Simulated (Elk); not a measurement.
# TiS2: what the settings do to the optical spectrum

How far do the settings move the optical read-outs of TiS2? The cell comes from an older database entry, whose edges can differ from later determinations, mostly by under a per cent.

Program: Elk 11.2.3 (patched build). Level of theory: DFT, LDA, all-electron APW+lo, Dirac cores, scalar-relativistic bands, independent-particle optical response without local fields. Results are calculated unless marked as measured.

Most raw output is cut from this account.

The database entry behind the starting cell is an old determination (1949), so it need not match the best structure at ambient conditions.

## Step 1: The starting structure

It takes space group P-3m1 (No. 164, trigonal). The conventional cell has a = 3.412 Å, b = 3.412 Å, c = 5.695 Å, α = 90.00°, β = 90.00°, γ = 120.00°. Nearest to Ti lie 6 S at 2.43 Å. S has 3 Ti at 2.43 Å nearest. Farther neighbours and most contacts between anions are not listed.

## Step 2: Ground state

The self-consistent density comes first; it also tells whether there is a gap, which decides the occupations and the need for a Drude term.

This step: DFT, LDA, all-electron APW+lo, Dirac cores, scalar-relativistic bands, ground state (Elk 11.2.3 (patched build)).

Input file elk.in:

```
tasks
  0
  120

xctype
  3

nempty
  10

lorbcnd
  .true.

rgkmax
  7.0

swidth
  0.0018375

maxscl
  100

epsengy
  1e-05

sppath
  './'

avec
  6.4477455372 0.0000000000 0.0000000000
  -3.2238727686 5.5839114323 0.0000000000
  0.0000000000 0.0000000000 10.7619902797

atoms
  2
  'Ti.in'
  1
  0.0000000000 0.0000000000 0.0000000000   0.000 0.000 0.000
  'S.in'
  2
  0.6666666667 0.3333333333 0.7500000000   0.000 0.000 0.000
  0.3333333333 0.6666666667 0.2500000000   0.000 0.000 0.000

ngridk
  7 7 4

vkloff
  0.2500 0.5000 0.6250
```

Launch:

```
> OMP_NUM_THREADS=2 elk
```

The job ended after 84 s (2 threads of Arm Neoverse V2, shared host; peak memory 0.12 GiB).

Numbers from this step:

| Item | Value |
| --- | --- |
| total energy | -1648 Ha |
| Fermi energy | 4.891 eV |
| DOS at the Fermi level | 0.2200 states/eV/cell |

There are states at the Fermi level within the smearing, so the occupations stay smeared and the carriers get a Drude term.

## Step 3: Independent particles

With the density converged, the vertical transitions are summed over the zone.

This step: DFT, LDA, all-electron APW+lo, Dirac cores, scalar-relativistic bands, independent-particle optical response without local fields (Elk 11.2.3 (patched build)).

Edit elk.in of step 2 so:

```diff
@@ -1,4 +1,10 @@
 tasks
-  0
-  120
+  121
+
+optcomp
+  1 1
+  3 3
+
+intraband
+  .true.
 
@@ -17,9 +23,7 @@
 swidth
-  0.0018375
+  0.0036749
 
-maxscl
-  100
-
-epsengy
-  1e-05
+wplot
+  400 100 0
+  0.0 0.73499
```

Launch:

```
> OMP_NUM_THREADS=2 elk
```

Run time: 1.2 s. Hardware: 2 threads; peak memory 0.03 GiB.

Read-outs, printed or worked out from the files:

| Quantity | Value |
| --- | --- |
| Drude plasma energy, first axis | 1.749 eV |

The Im ε has structure finer than the step of the table below, so its rows give means over 0.5 eV, whole bins alone (the curve runs from 0.300 to 20.0 eV). Peaks (eV: height): E ∥ x 1.15: 22.6, 1.75: 30.1, 4.30: 11.7, 9.40: 5.31; E ∥ z 1.30: 12.5, 4.10: 12.1, 4.90: 10.5, 9.00: 6.16.

Sum at mesh points, not converged in k. Im ε against photon energy; means over each step:

```
photon energy (eV)  E ∥ x  E ∥ z
               1.0   19.5   9.32
               1.5   22.9   10.4
               2.0   16.6   5.39
               2.5   7.62   4.73
               3.0   8.69   4.83
               3.5   10.2   8.16
               4.0   10.6   11.3
               4.5   10.7   9.67
               5.0   8.12   9.42
               5.5   5.58   6.50
               6.0   4.77   5.60
               6.5   3.06   4.31
               7.0   1.92   3.54
               7.5   1.74   3.28
               8.0   2.22   3.43
               8.5   2.67   4.81
               9.0   4.36   5.57
               9.5   4.86   4.63
              10.0   4.24   4.30
              10.5   4.01   3.43
              11.0   3.28   3.65
              11.5   3.31   3.59
              12.0   2.97   3.15
              12.5   2.71   2.94
              13.0   2.30   2.18
              13.5   2.41   2.18
              14.0   1.67   1.62
              14.5   1.39   1.13
              15.0   1.00  0.919
              15.5  0.790  0.723
              16.0  0.623  0.559
              16.5  0.511  0.479
              17.0  0.475  0.412
              17.5  0.416  0.447
              18.0  0.353  0.463
              18.5  0.320  0.389
              19.0  0.267  0.334
              19.5  0.224  0.258
```

## Step 4: Broadening, 0.5 eV

In Elk the same width broadens the lines, damps the carriers and smears the Fermi surface, so the Drude weight can move with it.

Edit elk.in of step 3 so:

```diff
@@ -23,3 +23,3 @@
 swidth
-  0.0036749
+  0.0183747
```

Launch:

```
> OMP_NUM_THREADS=2 elk
```

Run time: 1.2 s. Hardware: 2 threads; peak memory 0.03 GiB.

This step gave:

* Drude plasma energy, first axis: 3.518 eV

The runs together, line E ∥ x. Table of Im ε, E ∥ x by photon energy; read off at these points:

```
photon energy (eV)  base run  broadening, 0.5 eV
              0.50      4.63                29.9
              1.00      19.1                16.9
              1.15      22.6                16.8
              1.50      21.8                16.9
              1.75      30.1                16.1
              2.00      15.0                13.7
              2.50      7.75                9.68
              3.00      9.26                8.96
              3.50      10.4                9.28
              4.00      9.73                9.35
              4.30      11.7                9.17
              4.50      10.4                8.86
              5.00      8.20                7.40
              5.50      5.58                5.81
              6.00      4.88                4.69
              6.50      3.03                3.56
              7.00      1.89                2.74
              7.50      1.73                2.46
              8.00      2.05                2.64
              8.50      2.70                3.07
              9.00      4.39                3.78
              9.40      5.31                4.09
              9.50      5.02                4.09
             10.00      4.35                3.93
             10.50      4.32                3.67
             11.00      3.34                3.30
             11.50      3.34                3.12
             12.00      2.93                2.86
             12.50      2.81                2.60
             13.00      2.18                2.34
             13.50      2.51                2.14
             14.00      1.59                1.76
             14.50      1.42                1.43
             15.00     0.987                1.14
             15.50     0.842               0.920
             16.00     0.624               0.758
             16.50     0.501               0.638
             17.00     0.470               0.557
             17.50     0.419               0.492
             18.00     0.348               0.429
             18.50     0.339               0.378
             19.00     0.253               0.330
             19.50     0.220               0.287
```

The Drude plasma energy along the first axis goes from 1.75 to 3.52 eV, at about the same cost with the bands' step included (this step alone took 1.2 s, against 1.2 s).

## Step 5: Another setting tried

In this try the input is made faulty on purpose, to show what that does.

Edit elk.in of step 4 so:

```diff
@@ -4,4 +4,3 @@
 optcomp
-  1 1
-  3 3
+  1 4
 
@@ -23,3 +22,3 @@
 swidth
-  0.0183747
+  0.0036749
```

Launch:

```
> OMP_NUM_THREADS=2 elk
```

Run time: 0.02 s. Hardware: 2 threads; peak memory 0.03 GiB.

The input was rejected at the start.

The program's message: “Error(readinput): invalid optcomp : 1 4 1”

The fault put into the input: a tensor index that doesn't exist.

The base run's input doesn't have this fault.

## Step 6: Summary of results

```
Drude plasma energy, first axis : 1.75 eV
```

**Reading.** The Drude plasma energy along the first axis moves in “broadening, 0.5 eV” (+101 %). Along x the bare Drude plasma energy is 1.7 eV; Re ε first rises through zero at 0.34 eV, far lower, because interband transitions screen the carriers. Im ε is 9.2 there, so the loss peak at that energy is weak. The carriers' damping of 0.1 eV is typed, not computed; at 0.8 eV the carriers give 4 % of Im ε along the first axis; the rest comes from the sum over bands, which at low energy also holds close bands and the noise of the mesh. The run has no spin polarisation; magnetic order or correlation, untested here, could change the spectrum. In the base run the sum runs over mesh points 0.30 Å⁻¹ apart with no interpolation, so peaks are partly noise of the mesh, and the Drude plasma energy, a sum over the Fermi surface, isn't converged. Besides steps told in other documents, this task had 2 runs with a known fault of program or setting; those not told in a step above aren't shown.

[Machine, clock and banner lines and Python warnings are left out of the logs.]

[Logs are printed without paths, hosts, clocks, repeated set-up lines and the standing remarks that a program may print on its own settings, such as how far it seeks lower states.]

[Hosts, paths, dates, database ids (printed as entryN), source tags and the programs' standing remarks are cut or masked in the printed files.]
